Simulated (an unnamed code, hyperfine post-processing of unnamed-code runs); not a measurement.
# LiFePO4: working out a paramagnetic 7Li shift

A spin-polarised calculation (DFT, PBEsol+U, plane-wave PAW, default files (PAW set soft_2), collinear spin, scalar-relativistic; the unnamed code) with all Fe moments parallel (S = 2 each) puts a spin density ρ↑ − ρ↓ of -0.006347 e/Å³, counted along the moments, at one Li nucleus (4 Fe through links of 80 to 88° (8)). Take g = 2, spin-only moments and Θ = 0 K (a pure Curie law); γ/2π of 7Li is 16.5483 MHz/T.

**Task.** Find the contact field, the hyperfine constant and the contact shift at 330 K and 290 K, supposing that the crystal is a paramagnet with these local moments at both.

1. A spin density ρ_s carries a moment density μB ρ_s, and the contact field is B_c = (2μ₀/3) μB ρ_s. For 1 e/Å³ that is 7.769 T, so B_c = -0.04931 T.

2. With H = A S·I summed over the ions, A = γB_c/(2πS) = 16.5483 × −0.04931 / 2 = -0.408 MHz.

3. In a field B0 the paramagnet reaches only a fraction of saturation, M/M_sat = g μB (S + 1) B0 / [3 k_B (T − Θ)]. At 330 K this is 4.0710e-03 per tesla, or 4.76 % at 11.7 T.

4. The shift is that fraction of B_c over B0, so B0 drops out: δ = -0.04931 × 4.0710e-03 × 10⁶ = -201 ppm at 330 K.

5. At 290 K it scales by (330 − Θ)/(290 − Θ) = 1.138, to -228 ppm.

6. The sign says that the spin at the nucleus is opposite to the Fe moments, as where spin polarisation outweighs delocalisation. Over this level and the 2 others of the session's ladder with the same moment and an open gap (any hybrids aside), the field runs from -0.0855 to -0.0493 T. Orbital and pseudocontact parts are not included.

Cost of the run (unnamed code, SCF and fields at the nuclei, PBEsol+U, spin-polarised, LiFePO4, 28 atoms, k-mesh 4×4×3, cutoff 420 eV): 71 s of wall time on 4 threads of Arm Neoverse V1, shared host.

[Hosts, paths, dates, database ids (printed as entryN), source tags and the programs' standing remarks are cut or masked in the printed files.]
